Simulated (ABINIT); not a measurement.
# A GW run on SnS2 (P-3m1) in ABINIT, with inputs changed, part 2 of 2

A base run on SnS2 (P-3m1), then changed inputs.

ABINIT 10.8.3; PBE and many-body steps on it, plane waves. Known limits of the many-body steps: not at the basis limit; no spin-orbit coupling; coarse k mesh.

So far. Step 2 (Screening, 3×3×2 mesh, 107 bands, screening to 136.1 eV): Local fields lower ε∞ by 14 %. On a Γ-centred mesh this coarse the value itself is usually too large, while a short band sum pulls it down. Step 3 (Base): The gap on the mesh goes from 1.88 eV to 2.74 eV, a correction of +0.87 eV.

## Step 6: Scissors in G

Level of this step: G0W0 on PBE, plane waves, norm-conserving pseudopotentials (ABINIT).

run.abi reads:

```
acell 3*1.0 Angstrom
rprim 
  3.645599877581 0.000000028408 0.000000000000
  -1.822799963392 3.157182091815 0.000000000000
  0.000000000000 0.000000000000 5.893400000000
ntypat 2
znucl 50 16
natom 3
typat 1 2 2
xred 
  0.000000000000 -0.000000000000 0.000000000000
  0.333333333333 0.666666666667 0.252241545386
  0.666666666667 0.333333333333 0.747758454614
pp_dirpath "pseudos"
pseudos "Sn.upf, S.upf"
ecut 38
ngkpt 3 3 2
nshiftk 1
shiftk 0 0 0
kptopt 1
chksymbreak 0
istwfk *1
occopt 1
irdwfk 1
optdriver 4
nband 107
gwcalctyp 0
ecutsigx 38
symsigma 1
nkptgw 2
kptgw 
  0.0000000000 0.0000000000 0.0000000000
  0.3333333333 0.0000000000 0.5000000000
bdgw 
  15 19
  16 19
ecuteps 5
irdscr 1
ppmodel 1
mbpt_sciss 0.5 eV
indata_prefix "in"
outdata_prefix "out"
tmpdata_prefix "tmp"
```

Launch:

```bash
> OMP_NUM_THREADS=1 mpirun -n 4 abinit run.abi > log
```

The program printed:

```text
.Version 10.8.3 of ABINIT. v10.8.2 released Aug 2026.

 Symmetries : space group P-3 m 1 (#164); Bravais hP (primitive hexag.)
[... echo of the input left out ...]
== DATASET  1 ==================================================================
-   mpi_nproc: 4, omp_nthreads: 1 (-1 if OMP is not activated)

--- !DatasetInfo
iteration_state: {dtset: 1, }
dimensions: {natom: 3, nkpt: 6, mband: 107, nsppol: 1, nspinor: 1, nspden: 1, mpw: 5179, }
cutoff_energies: {ecut:  38.0, pawecutdg:  -1.0, }
electrons: {nelect:   3.40000000E+01, charge:   0.00000000E+00, occopt:   1.00000000E+00, tsmear:   1.00000000E-02, }

 SIGMA: Calculation of the GW corrections

 Based on a program developped by R.W. Godby, V. Olevano, G. Onida, and L. Reining.
 Incorporated in ABINIT by V. Olevano, G.-M. Rignanese, and M. Torrent.
.Using double precision arithmetic ; gwpc =  8

[... cell and pseudopotentials left out ...]
--------------------------------------------------------------------------------

 ==== K-mesh for the wavefunctions ====
 Number of points in the irreducible wedge :     6
[... list of points left out ...]
 Together with 12 symmetry operations and time-reversal symmetry
 yields    18 points in the full Brillouin Zone.

 ==== Q-mesh for screening function ====
 Number of points in the irreducible wedge :     6
[... list of points left out ...]
 Together with 12 symmetry operations and time-reversal symmetry
 yields    18 points in the full Brillouin Zone.

 vcoul_init : cutoff-mode = AUXILIARY_FUNCTION
 q-points for optical limit:   1
     1)      0.000010    0.000020    0.000030
 setmesh: FFT mesh size selected  =    36x   36x   64
          total number of points  =        82944

 Number of electrons calculated from density =   34.0000; Expected =   34.0000
[...]
max omega for Sigma on real axis  [eV]           0.00
 zcut for avoiding poles [eV]                     0.10
 scissor energy [eV]                              0.50

 EPSILON^-1 parameters (SCR file):
 dimension of the eps^-1 matrix on file            251
 dimension of the eps^-1 matrix used               251
 number of plane-waves for wavefunctions          5179
 number of bands                                   107
 number of q-points in IBZ                           6
 number of frequencies                               2
 number of real frequencies                          1
 number of imag frequencies                          1

 matrix elements of self-energy operator (all in [eV])

 Perturbative Calculation

--- !SelfEnergy_ee
iteration_state: {dtset: 1, }
kpoint     : [   0.000,    0.000,    0.000, ]
spin       : 1
KS_gap     :    1.925
QP_gap     :    2.863
Delta_QP_KS:    0.937
data: !SigmaeeData |
     Band     E0 <VxcDFT>   SigX SigC(E0)      Z dSigC/dE  Sig(E)    E-E0       E
       15   4.422 -13.639 -16.287   2.288   0.771  -0.297 -13.917  -0.278   4.145
       16   4.422 -13.639 -16.287   2.288   0.771  -0.297 -13.917  -0.278   4.145
       17   4.746 -13.501 -16.067   2.190   0.772  -0.295 -13.792  -0.291   4.456
[...]
--- !SelfEnergy_ee
iteration_state: {dtset: 1, }
kpoint     : [   0.333,    0.000,    0.500, ]
spin       : 1
KS_gap     :    2.378
QP_gap     :    3.314
Delta_QP_KS:    0.936
data: !SigmaeeData |
     Band     E0 <VxcDFT>   SigX SigC(E0)      Z dSigC/dE  Sig(E)    E-E0       E
[...]
18   6.622 -12.867  -8.977  -3.233   0.796  -0.256 -12.242   0.625   7.247
       19   9.731 -11.008  -6.283  -4.188   0.803  -0.245 -10.479   0.530  10.261

== END DATASET(S) ==============================================================
================================================================================

 -outvars: echo values of variables after computation  --------
           etotal      0.0000000000E+00
            nband         107
             nkpt           6
          spgroup         164
 [... the other variables as echoed above ...]

 Calculation completed.
```

The job ended after 18 s (4 MPI ranks of Intel Xeon Platinum 8259CL at 2.50GHz (Skylake/Cascade Lake), shared host; peak memory 0.74 GiB).

This step gave:

| Quantity | Value |
| --- | --- |
| G0W0 gap on the points computed | 2.791 eV |
| starting gap on the mesh | 1.876 eV |
| k of the valence top | 0, 0, 0 |
| k of the conduction bottom | 0.3333, 0, 0.5 |
| Z at the valence top | 0.772 |
| Z at the conduction bottom | 0.796 |
| least direct G0W0 gap on the computed points | 2.862 eV |

## Step 7: Broadening of the poles

Changes to run.abi since step 6:

```diff
@@ -39,3 +39,3 @@
 ppmodel 1
-mbpt_sciss 0.5 eV
+zcut 0.01 eV
 indata_prefix "in"
```

The program printed:

```text
.Version 10.8.3 of ABINIT. v10.8.2 released Aug 2026.

 Symmetries : space group P-3 m 1 (#164); Bravais hP (primitive hexag.)
[... echo of the input left out ...]
== DATASET  1 ==================================================================
-   mpi_nproc: 4, omp_nthreads: 1 (-1 if OMP is not activated)

--- !DatasetInfo
iteration_state: {dtset: 1, }
dimensions: {natom: 3, nkpt: 6, mband: 107, nsppol: 1, nspinor: 1, nspden: 1, mpw: 5179, }
cutoff_energies: {ecut:  38.0, pawecutdg:  -1.0, }
[...]
Band     E0 <VxcDFT>   SigX SigC(E0)      Z dSigC/dE  Sig(E)    E-E0       E
[...]
18   6.622 -12.867  -8.977  -3.200   0.795  -0.258 -12.319   0.548   7.170
       19   9.731 -11.008  -6.283  -4.158   0.802  -0.247 -10.553   0.455  10.186

== END DATASET(S) ==============================================================
================================================================================

 -outvars: echo values of variables after computation  --------
           etotal      0.0000000000E+00
            nband         107
             nkpt           6
          spgroup         164
 [... the other variables as echoed above ...]

 Calculation completed.
```

Run time: 14 s. Hardware: 4 MPI ranks; peak memory 0.74 GiB.

Numbers from this step:

| Item | Value |
| --- | --- |
| G0W0 gap on the points computed | 2.743 eV |
| starting gap on the mesh | 1.876 eV |
| k of the valence top | 0, 0, 0 |
| k of the conduction bottom | 0.3333, 0, 0.5 |
| least direct G0W0 gap on the computed points | 2.812 eV |

Against G0W0 in ABINIT (3×3×2 mesh, 107 bands, screening to 136.1 eV, Godby-Needs plasmon pole), the gap moves by +0.000 eV.

## Step 8: Screening cutoff above the file's

Changes to run.abi since step 7:

```diff
@@ -36,6 +36,5 @@
   16 19
-ecuteps 5
+ecuteps 20
 irdscr 1
 ppmodel 1
-zcut 0.01 eV
 indata_prefix "in"
```

The program printed:

```text
.Version 10.8.3 of ABINIT. v10.8.2 released Aug 2026.

 Symmetries : space group P-3 m 1 (#164); Bravais hP (primitive hexag.)
[... echo of the input left out ...]
== DATASET  1 ==================================================================
-   mpi_nproc: 4, omp_nthreads: 1 (-1 if OMP is not activated)

--- !DatasetInfo
iteration_state: {dtset: 1, }
dimensions: {natom: 3, nkpt: 6, mband: 107, nsppol: 1, nspinor: 1, nspden: 1, mpw: 5179, }
cutoff_energies: {ecut:  38.0, pawecutdg:  -1.0, }
electrons: {nelect:   3.40000000E+01, charge:   0.00000000E+00, occopt:   1.00000000E+00, tsmear:   1.00000000E-02, }

 SIGMA: Calculation of the GW corrections

 Based on a program developped by R.W. Godby, V. Olevano, G. Onida, and L. Reining.
 Incorporated in ABINIT by V. Olevano, G.-M. Rignanese, and M. Torrent.
.Using double precision arithmetic ; gwpc =  8

[... cell and pseudopotentials left out ...]
--------------------------------------------------------------------------------

 ==== K-mesh for the wavefunctions ====
 Number of points in the irreducible wedge :     6
[... list of points left out ...]
 Together with 12 symmetry operations and time-reversal symmetry
 yields    18 points in the full Brillouin Zone.

 ==== Q-mesh for screening function ====
 Number of points in the irreducible wedge :     6
[... list of points left out ...]
 Together with 12 symmetry operations and time-reversal symmetry
 yields    18 points in the full Brillouin Zone.

 vcoul_init : cutoff-mode = AUXILIARY_FUNCTION
 q-points for optical limit:   1
     1)      0.000010    0.000020    0.000030
 setmesh: FFT mesh size selected  =    36x   36x   64
          total number of points  =        82944

 Number of electrons calculated from density =   34.0000; Expected =   34.0000
[...]
number of omega for Sigma on real axis              0
 max omega for Sigma on real axis  [eV]           0.00
 zcut for avoiding poles [eV]                     0.10

 EPSILON^-1 parameters (SCR file):
 dimension of the eps^-1 matrix on file            251
 dimension of the eps^-1 matrix used               251
 number of plane-waves for wavefunctions          5179
 number of bands                                   107
 number of q-points in IBZ                           6
 number of frequencies                               2
 number of real frequencies                          1
 number of imag frequencies                          1

 matrix elements of self-energy operator (all in [eV])

 Perturbative Calculation

--- !SelfEnergy_ee
iteration_state: {dtset: 1, }
kpoint     : [   0.000,    0.000,    0.000, ]
spin       : 1
KS_gap     :    1.925
QP_gap     :    2.812
Delta_QP_KS:    0.887
data: !SigmaeeData |
     Band     E0 <VxcDFT>   SigX SigC(E0)      Z dSigC/dE  Sig(E)    E-E0       E
       15   4.422 -13.639 -16.287   2.251   0.770  -0.299 -13.944  -0.305   4.117
       16   4.422 -13.639 -16.287   2.251   0.770  -0.299 -13.944  -0.305   4.117
       17   4.746 -13.501 -16.067   2.152   0.771  -0.298 -13.820  -0.319   4.427
[...]
--- !SelfEnergy_ee
iteration_state: {dtset: 1, }
kpoint     : [   0.333,    0.000,    0.500, ]
spin       : 1
KS_gap     :    2.378
QP_gap     :    3.265
Delta_QP_KS:    0.886
data: !SigmaeeData |
     Band     E0 <VxcDFT>   SigX SigC(E0)      Z dSigC/dE  Sig(E)    E-E0       E
[...]
18   6.622 -12.867  -8.977  -3.200   0.795  -0.259 -12.319   0.548   7.170
       19   9.731 -11.008  -6.283  -4.171   0.802  -0.247 -10.564   0.444  10.176

== END DATASET(S) ==============================================================
================================================================================

 -outvars: echo values of variables after computation  --------
           etotal      0.0000000000E+00
            nband         107
             nkpt           6
          spgroup         164
 [... the other variables as echoed above ...]

 Calculation completed.
```

Elapsed: 18 s, on 4 MPI ranks; peak memory 0.74 GiB; 70 s of CPU time.

The run ended normally, though the input holds a fault or crude settings.

The fault put into this input: screening cutoff above the file's. It printed a gap of 2.74 eV, the value of the sound run: the program fell back on what its files hold, so an unchanged gap is no proof of convergence.

## Step 9: Another k mesh than the file's

Changes to run.abi since step 8:

```diff
@@ -16,3 +16,3 @@
 ecut 38
-ngkpt 3 3 2
+ngkpt 4 4 3
 nshiftk 1
@@ -36,3 +36,3 @@
   16 19
-ecuteps 20
+ecuteps 5
 irdscr 1
```

The program printed:

```text
.Version 10.8.3 of ABINIT. v10.8.2 released Aug 2026.

 Symmetries : space group P-3 m 1 (#164); Bravais hP (primitive hexag.)
================================================================================
 Values of the parameters that define the memory need of the present run
     intxc =       0    ionmov =       0      iscf =       7    lmnmax =       6
     lnmax =       6     mgfft =      64  mpssoang =       3    mqgrid =    3091
     natom =       3  nloc_mem =       1    nspden =       1   nspinor =       1
    nsppol =       1      nsym =      12    n1xccc =    2501    ntypat =       2
    occopt =       1   xclevel =       2
-    mband =         107        mffmem =           1         mkmem =           3
       mpw =        5179          nfft =      102400          nkpt =           9
================================================================================
  Rough estimation (10% accuracy) of disk space for files :
================================================================================

--------------------------------------------------------------------------------
------------- Echo of variables that govern the present computation ------------
--------------------------------------------------------------------------------
 -outvars: echo values of preprocessed input variables --------
            acell      1.8897261259E+00  1.8897261259E+00  1.8897261259E+00 Bohr

             bdgw          15      19      16      19
      chksymbreak           0
             ecut      3.80000000E+01 Hartree
          ecuteps      5.00000000E+00 Hartree
         ecutsigx      3.80000000E+01 Hartree
          ecutwfn      3.80000000E+01 Hartree
-          fftalg         312
           irdscr           1
           irdwfk           1

[...]
.Using double precision arithmetic ; gwpc =  8

 Real(R)+Recip(G) space primitive vectors, cartesian coordinates (Bohr,Bohr^-1):
 R(1)=  6.8891853  0.0000001  0.0000000  G(1)=  0.1451550  0.0838053  0.0000000
 R(2)= -3.4445927  5.9662095  0.0000000  G(2)= -0.0000000  0.1676106  0.0000000
 R(3)=  0.0000000  0.0000000 11.1369120  G(3)=  0.0000000  0.0000000  0.0897915
 Unit cell volume ucvol=  4.5775295E+02 bohr^3
 Angles (23,13,12)=  9.00000000E+01  9.00000000E+01  1.20000000E+02 degrees

--- Pseudopotential description ------------------------------------------------
- Sn Generated using ONCVPSP code by D. R. Hamann
- 50.00000  22.00000  171031                  znucl, zion, pspdat
12 -101130 2 -1 1628                          pspcod,pspxc,lmax,lloc,mmax
     nproj     2     2     2
  pspatm : epsatm=   27.31087254
         --- l  ekb(1:nproj) -->
[...]
pspatm: atomic psp has been read  and splines computed

- S Generated using ONCVPSP code by D. R. Hamann
- 16.00000   6.00000  220131                  znucl, zion, pspdat
12 -101130 2 -1 1148                          pspcod,pspxc,lmax,lloc,mmax
     nproj     2     2     2
  pspatm : epsatm=    9.04179067
         --- l  ekb(1:nproj) -->
[...]
1    3.022426    0.737017
             2   -5.033160   -1.531047
 pspatm: atomic psp has been read  and splines computed

   1.54341143E+03                                ecore*ucvol(ha*bohr**3)
--------------------------------------------------------------------------------

--- !ERROR
message: |
    Cannot continue, basic dimensions/parameters reported in the header do not agree with input file.
    Check consistency between the content of the WFK external file and the input file.

--- !ERROR
message: |
    Cannot continue, basic dimensions/parameters reported in the header do not agree with input file.
    Check consistency between the content of the WFK external file and the input file.

--- from the log ---
Cannot continue, basic dimensions/parameters reported in the header do not agree with input file.
    Check consistency between the content of the WFK external file and the input file.
```

The job ended after 2.9 s (4 MPI ranks; peak memory 0.06 GiB).

The run stopped with an error after 2.9 s.

The program's words: Cannot continue, basic dimensions/parameters reported in the header do not agree with input file. Check consistency between the content of the WFK external file and the input file.

The fault put into this input: another k mesh than the file's.

## Step 10: Side by side

Times are wall times on 4 MPI ranks of Intel Xeon Platinum 8259CL at 2.50GHz (Skylake/Cascade Lake), shared host, good to a factor of about two. A run's time includes the screening step that it read.

| run | mesh | bands | screening cutoff (eV) | DFT gap (eV) | gap on the mesh (eV) | direct (eV) | ε∞ used | time |
| --- | --- | --- | --- | --- | --- | --- | --- | --- |
| base | 3×3×2 | 107 | 136.1 | 1.876 | 2.743 | 2.812 | 11.37 | 48 s |
| smaller part of the screening matrix | 3×3×2 | 107 | 32.7 | 1.876 | 2.598 | 2.654 | 11.37 | 38 s |
| exchange cutoff | 3×3×2 | 107 | 136.1 | 1.876 | 3.129 | 3.215 | 11.37 | 47 s |
| scissors in G | 3×3×2 | 107 | 136.1 | 1.876 | 2.791 | 2.862 | 11.37 | 50 s |
| broadening of the poles | 3×3×2 | 107 | 136.1 | 1.876 | 2.743 | 2.812 | 11.37 | 45 s |

## Step 11: What came out

| Quantity | Value |
| --- | --- |
| base | 2.743 eV |
| smaller part of the screening matrix | 2.598 eV |
| exchange cutoff | 3.129 eV |
| scissors in G | 2.791 eV |
| broadening of the poles | 2.743 eV |
| known limits | not at the basis limit; no spin-orbit coupling; coarse k mesh |

What this shows: Smaller part of the screening matrix: −0.145 eV against base (keys changed: ecuteps). Exchange cutoff: +0.386 eV against base (keys changed: ecutsigx). Scissors in G: +0.048 eV against base (keys changed: mbpt_sciss). Broadening of the poles: no change against base (keys changed: zcut). Bands and cutoff are finite, so the gap is not at the basis limit. The miss can reach some tenths of an eV and take either sign; the mesh is an error of its own. In the G0W0 runs levels were corrected at 2 k points alone, so a gap called «on the mesh» is the least over those, and an edge elsewhere would be missed. The 3×3×2 mesh is coarse for this cell, which bears on the long-range parts of exchange and screening. The many-body steps are scalar-relativistic: spin-orbit coupling is not in them.

[Paths, hosts, dates, memory and timing lines, banners, echoed tables and standing remarks are left out of the program output.]

[Logs are printed without paths, hosts, clocks, repeated set-up lines and the standing remarks that a program may print on its own settings, such as how far it seeks lower states.]

[Runs of the session that timed out or met a known fault of the program may be left out.]

[Hosts, paths, dates, database ids (printed as entryN), source tags and the programs' standing remarks are cut or masked in the printed files.]

[G0W0 gaps are taken among the corrected bands and points alone; a level outside them can change the order at an edge.]

[Where the unnamed code stands beside ABINIT at settings called matched, ABINIT's density can come from a denser mesh and the files from another edition; pairs whose starting gaps differed by over 0.03 eV were left out, so agreement reads better than it is.]
